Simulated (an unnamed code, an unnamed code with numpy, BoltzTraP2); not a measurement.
**NaGdS2: gap and masses at several levels of theory**

Aim: how much do the gap and the masses of NaGdS2 depend on the level of theory, and what does each level cost?

Main program and level: unnamed code; DFT PBEsol+U, scalar-relativistic, plane waves, PAW, in the first sound run; inputs show where later runs differ.

## 1. Set-up

Symmetry: R-3m, No. 166, trigonal system. Conventional cell: a = 4.014 Å, b = 4.014 Å, c = 19.878 Å, α = 90.00°, β = 90.00°, γ = 120.00°. Nearest to Na lie 6 S at 2.93 Å. Nearest to Gd lie 6 S at 2.77 Å. Nearest to S lie 3 Gd at 2.77 Å and 3 Na at 2.93 Å. Farther neighbours and most contacts between anions are not listed.

## 2. The cell as tabulated

The cell keeps its given size, so that the results do not carry the functional's error in volume. The ions relax in it.

Contents of input.yaml:

```yaml
crystal:
  lattice:
    - [2.0069, 1.158684, 6.626]
    - [-2.0069, 1.158684, 6.626]
    - [0.0, -2.317369, 6.626]
  atoms:
    - { symbol: Na, position: [1.0, 0.0, 0.0] }
    - { symbol: Gd, position: [0.5, 0.5, 0.5], spin: 7.68 }
    - { symbol: S, position: [0.24332, 0.24332, 0.24332] }
    - { symbol: S, position: [0.75668, 0.75668, 0.75668] }
kpoints:
  mp_grid: { grid: [9, 9, 9] }
hamiltonian:
  xc: pbesol
  hubbard: { sites: [{ species: Gd, l: f, u_eff: 6.0 }] }
scf:
  occupations: { method: gaussian, width: 0.02 }
output:
  forces: true
  stress: true
  eigenvalues: true
  populations: true
  write_density: true
  write_potential: true
  elf: true
  volumetric_format: npy
magnetization:
  spin_polarized: true
relax:
  adjacent_minimum: "off"
  f_tol: 0.001
  max_steps: 60
```

Run with:

```bash
dft run input.yaml --threads 2 --pin off --max-ram 5120MiB --backend cpu --events-out ev --progress --plain --runs-dir out
```

Numbers of over 12 decimals in the logs are rounded to 6 here.

Output:

```text
[...]
- { symbol: Gd, position: [0.5, 0.5, 0.500000] }
    - { symbol: S, position: [0.242561, 0.242561, 0.242561] }
    - { symbol: S, position: [0.757439, 0.757439, 0.757439] }
--- Löwdin populations: 4 sites ---
  site symbol       q [e]    m [muB]
     0     Na      8.3271    -0.0030
     1     Gd     17.4296     7.0868
     2      S      6.5750    -0.0442
     3      S      6.5750    -0.0442
  spilling = 0.002390 (of n_electrons = 39.000000)
[key lines of the parts left out:]
SCF converged after 4 iterations
Magnetization: 7.0000 μB (23.0000 up, 16.0000 down)
Free energy (F): -12480.878846 eV
Fermi energy:    7.424450 eV
P = ⅓ Tr σ = -0.9619 GPa (-9.619 kbar)
```

Wall time 22 s (2 threads of AMD EPYC 9R45, shared host); peak memory 0.86 GiB.

Relaxation path:

| step | energy less that of the first step (eV) | largest force component (eV/Å) |
| --- | --- | --- |
| 1 | 0.0000 | 0.1207 |
| 2 | 0.0010 | 0.1506 |
| 3 | -0.0018 | 0.0012 |
| 4 | -0.0018 | 0.0012 |
| 5 | -0.0018 | 0.0000 |

Relaxation step 2 was tried and not accepted.

Forces are held to the 12 operations that the run works with; a distortion that breaks them can't arise in this run.

The atoms that moved most (Å):

| atom | dx | dy | dz | length |
| --- | --- | --- | --- | --- |
| S3 | 0.000 | 0.000 | -0.015 | 0.015 |
| S4 | 0.000 | 0.000 | 0.015 | 0.015 |

Numbers from this step:

```yaml
free_energy: -12480.8788 eV
magnetization: 7.000 μB
absolute_magnetization: 7.183 μB
site_moments: -0.002562, 6.977, -0.03669, -0.03669 μB
pressure: -0.9619 GPa
energy_per_atom: -3120.2197 eV
volume_per_atom: 23.11 Å³
gap_by_spin: 1.904, 2.548 eV
vbm_k: 0, 0, 0
cbm_k: 0.1111, -0.4444, -0.4444
gap_on_the_ground_state_mesh: 1.904 eV
direct_gap_on_the_ground_state_mesh: 2.686 eV
```

## 3. Curvature at the band edges

Central differences along 13 directions give the curvature at each extremum. Two step lengths are used, which the caption names.

Contents of input.yaml:

```yaml
crystal:
  lattice:
    - [2.0069000676, 1.1586841276, 6.6260000291]
    - [-2.0069000676, 1.1586841276, 6.6260000291]
    - [0.0, -2.3173687552, 6.6259999417]
  atoms:
    - { symbol: Na, position: [1.0, 0.0, 0.0] }
    - { symbol: Gd, position: [0.5, 0.5, 0.5], spin: 7.68 }
    - { symbol: S, position: [0.242561256, 0.242561256, 0.242561256] }
    - { symbol: S, position: [0.757438744, 0.757438744, 0.757438744] }
kpoints:
  mp_grid: { grid: [9, 9, 9] }
hamiltonian:
  xc: pbesol
  hubbard: { sites: [{ species: Gd, l: f, u_eff: 6.0 }] }
scf:
  occupations: { method: gaussian, width: 0.01 }
  n_extra_bands: 10
output:
  eigenvalues: true
  populations: true
  eigenstates:
    kpoints:
      - [0.0, -0.5, -0.5]
      - [0.002555265, -0.502555265, -0.5]
      - [0.001475282, -0.498524718, -0.502950566]
      - [0.008436485, -0.491563515, -0.491563515]
      - [0.002850027, -0.500763663, -0.502086365]
      - [0.000763663, -0.502850027, -0.497913635]
      - [0.007772341, -0.495841349, -0.494034504]
      - [-0.004158651, -0.507772341, -0.505965496]
      [... 98 more points cut here ...]
magnetization:
  spin_polarized: true
checkpoint:
  read: start.run
  write: ck
  compress: false
  write_wavefunctions: false
  write_every: 100000
```

Output:

```text
[...]
k-point 84 ↓: bands = [... 16 lower, 9.9259, 10.4204, 10.4776, 10.8399, 10.8739, 10.8760, 10.9909, 10.9985, ... 6 higher]
Occupation matrices written to <dir>
--- Löwdin populations: 4 sites ---
  site symbol       q [e]    m [muB]
     0     Na      8.3271    -0.0030
     1     Gd     17.4296     7.0868
     2      S      6.5750    -0.0442
     3      S      6.5750    -0.0442
  spilling = 0.002390 (of n_electrons = 39.000000)
[key lines of the parts left out:]
SCF converged after 2 iterations
Magnetization: 7.0000 μB (23.0000 up, 16.0000 down)
Free energy (F): -12480.878902 eV
Fermi energy:    7.424543 eV
```

Elapsed: 7.2 s, on 2 threads; peak memory 0.76 GiB.

This step gave:

* free energy: -12480.8789 eV
* gap: 1.873 eV
* least direct gap at the extrema: 2.672 eV

Principal masses from central differences at 0.008 and 0.03 1/Å; none where several bands meet, where no mass tensor could be fitted or where the gap at the point is too small for a parabola. Band extrema:

| band | point | k1 | k2 | k3 | valleys in the zone | degeneracy | E - E_VBM (eV) | direct gap there (eV) | m1 (m_e) | m2 (m_e) | m3 (m_e) | DOS mass of one valley (m_e) | conductivity mass (m_e) | non-parabolicity (1/eV) |
| --- | --- | --- | --- | --- | --- | --- | --- | --- | --- | --- | --- | --- | --- | --- |
| conduction | F | 0 | -0.5 | -0.5 | 3 | 1 | 1.873 | 2.672 | 0.294 | 0.465 | 1.84 | 0.632 | 0.492 | - |
| valence | Γ | 0 | 0 | 0 | 1 | 2 | 0 | 3.053 | - | - | - | - | - | - |

The refined gap is 1.873 eV, 31 meV under the value on the ground-state mesh, which misses an extremum. Spin–orbit coupling is left out, and with these heavy atoms it can move the edges and change the masses.

## 4. Ground state, BLYP+U

This step: DFT BLYP+U, scalar-relativistic, plane waves, PAW (unnamed code).

input.yaml, the sections that differ from step 3:

```yaml
hamiltonian:
  xc: blyp
  hubbard: { sites: [{ species: Gd, l: f, u_eff: 6.0 }] }
scf:
  occupations: { method: gaussian, width: 0.01 }
output:
  forces: true
  stress: true
  eigenvalues: true
  populations: true
# crystal, kpoints, magnetization: as in step 3
# checkpoint: removed
```

Output:

```text
[...]
Crystal: 4 atoms, lattice volume = 92.447 Å³
Basis set: ecut = 420 eV, 1799 PW (Γ), FFT grids on a1−a3, a2−a3, a3, exchange–correlation on 54×54×96 points (8 copies of the dense FFT grid, shifted against one another)
Bands: 29, of which v1, the nominal top of the filled ones, is band 20 counted from 1 (19 counted from 0)
[...]
k-point 84 ↓: bands = [... 16 lower, 10.4926, 10.9133, 10.9945, 11.2008, 11.2209, 11.2282, 11.3289, 11.3352, ... 5 higher]
Occupation matrices written to <dir>
--- Löwdin populations: 4 sites ---
  site symbol       q [e]    m [muB]
     0     Na      8.3158    -0.0025
     1     Gd     17.3634     7.0731
     2      S      6.6211    -0.0373
     3      S      6.6211    -0.0373
  spilling = 0.002016 (of n_electrons = 39.000000)
[key lines of the parts left out:]
SCF converged after 10 iterations
Magnetization: 7.0000 μB (23.0000 up, 16.0000 down)
Free energy (F): -12663.528886 eV
Fermi energy:    7.984450 eV
P = ⅓ Tr σ = 4.0844 GPa (40.844 kbar)
```

Run time: 7.5 s. Hardware: 2 threads; peak memory 0.83 GiB; 14 s of CPU time.

This step gave:

* free energy: -12663.5289 eV
* absolute magnetization: 7.153 μB
* site moments: -0.002024, 6.972, -0.03098, -0.03098 μB
* pressure: 4.084 GPa
* energy per atom: -3165.8822 eV
* gap by spin: 2.098, 2.732 eV
* gap on the ground-state mesh: 2.098 eV
* direct gap on the ground-state mesh: 2.845 eV

At this level the gap is 2.10 eV on the k-mesh of the self-consistent run, which can miss the band edges. The cell carries a net spin moment of 7.00 μB and an absolute one of 7.15 μB.

## 5. Effective masses, BLYP+U

Contents of input.yaml:

```yaml
crystal:
  lattice:
    - [2.0069000676, 1.1586841276, 6.6260000291]
    - [-2.0069000676, 1.1586841276, 6.6260000291]
    - [0.0, -2.3173687552, 6.6259999417]
  atoms:
    - { symbol: Na, position: [1.0, 0.0, 0.0] }
    - { symbol: Gd, position: [0.5, 0.5, 0.5], spin: 7.67 }
    - { symbol: S, position: [0.242561256, 0.242561256, 0.242561256] }
    - { symbol: S, position: [0.757438744, 0.757438744, 0.757438744] }
kpoints:
  mp_grid: { grid: [9, 9, 9] }
hamiltonian:
  xc: blyp
  hubbard: { sites: [{ species: Gd, l: f, u_eff: 6.0 }] }
scf:
  occupations: { method: gaussian, width: 0.01 }
  n_extra_bands: 10
output:
  eigenvalues: true
  populations: true
  eigenstates:
    kpoints:
      - [0.0, -0.5, -0.5]
      - [0.002555265, -0.502555265, -0.5]
      - [0.001475282, -0.498524718, -0.502950566]
      - [0.008436485, -0.491563515, -0.491563515]
      - [0.002850027, -0.500763663, -0.502086365]
      - [0.000763663, -0.502850027, -0.497913635]
      - [0.007772341, -0.495841349, -0.494034504]
      - [-0.004158651, -0.507772341, -0.505965496]
      [... 98 more points cut here ...]
magnetization:
  spin_polarized: true
checkpoint:
  read: start.run
  write: ck
  compress: false
  write_wavefunctions: false
  write_every: 100000
```

Output:

```text
[...]
k-point 84 ↓: bands = [... 16 lower, 10.4926, 10.9133, 10.9945, 11.2009, 11.2209, 11.2282, 11.3290, 11.3352, ... 6 higher]
Occupation matrices written to <dir>
--- Löwdin populations: 4 sites ---
  site symbol       q [e]    m [muB]
     0     Na      8.3158    -0.0025
     1     Gd     17.3634     7.0731
     2      S      6.6211    -0.0373
     3      S      6.6211    -0.0373
  spilling = 0.002016 (of n_electrons = 39.000000)
[key lines of the parts left out:]
SCF converged after 2 iterations
Magnetization: 7.0000 μB (23.0000 up, 16.0000 down)
Free energy (F): -12663.528886 eV
Fermi energy:    7.984453 eV
```

Elapsed: 7.1 s, on 2 threads; peak memory 0.78 GiB.

This step gave:

```yaml
gap: 2.067 eV
least_direct_gap_at_the_extrema: 2.830 eV
```

Principal masses from central differences at 0.008 and 0.03 1/Å; none where several bands meet, where no mass tensor could be fitted or where the gap at the point is too small for a parabola. Band extrema:

| band | point | k1 | k2 | k3 | valleys in the zone | degeneracy | E - E_VBM (eV) | direct gap there (eV) | m1 (m_e) | m2 (m_e) | m3 (m_e) | DOS mass of one valley (m_e) | conductivity mass (m_e) | non-parabolicity (1/eV) |
| --- | --- | --- | --- | --- | --- | --- | --- | --- | --- | --- | --- | --- | --- | --- |
| conduction | F | 0 | -0.5 | -0.5 | 3 | 1 | 2.067 | 2.83 | 0.318 | 0.511 | 1.91 | 0.677 | 0.534 | - |
| valence | Γ | 0 | 0 | 0 | 1 | 2 | 0 | 3.151 | - | - | - | - | - | - |

The gap goes from 1.87 eV at the first level to 2.07 eV.

## 6. The levels side by side

This step: a comparison of the levels above (unnamed code with numpy post-processing).

Conductivity masses. Electrons: from the curvature at the edge. Holes: thermal values at 300 K, over all valleys and branches. CPU times add up the ground-state, band and mass runs of each level on shared hosts; where the first level's ground state is a relaxation, they do not compare like with like.

| level | gap (eV) | VBM | CBM | electron conductivity mass (mₑ) | hole conductivity mass (mₑ) | CPU (s) |
| --- | --- | --- | --- | --- | --- | --- |
| PBEsol+U, PAW | 1.873 | Γ | F | 0.492 | 1.05 | 100 |
| BLYP+U, PAW | 2.067 | Γ | F | 0.534 | 1.12 | 69 |

## 7. Outcome

```json
{"PBEsol+U, PAW": "gap 1.87 eV, Γ to F, electron conductivity mass 0.492 mₑ", "BLYP+U, PAW": "gap 2.07 eV, Γ to F, electron conductivity mass 0.534 mₑ"}
```

The electron mass stays between 0.492 and 0.534 mₑ. At the common cell the levels leave pressures from -1.0 to 4.1 GPa; each relaxed on its own would give another gap. No level here holds exact exchange; they are semilocal, with or without a Hubbard U, and such functionals tend to give gaps that are too small, so their spread is no measure of the error. All levels share one cell, so the differences come from the level of theory, with the cutoffs and files that go with it.

[Launcher and loader lines and one remark on files are left out of these logs.]

[Logs are printed without paths, hosts, clocks, repeated set-up lines and the standing remarks that a program may print on its own settings, such as how far it seeks lower states.]

[Hosts, paths, dates, database ids (printed as entryN), source tags and the programs' standing remarks are cut or masked in the printed files.]
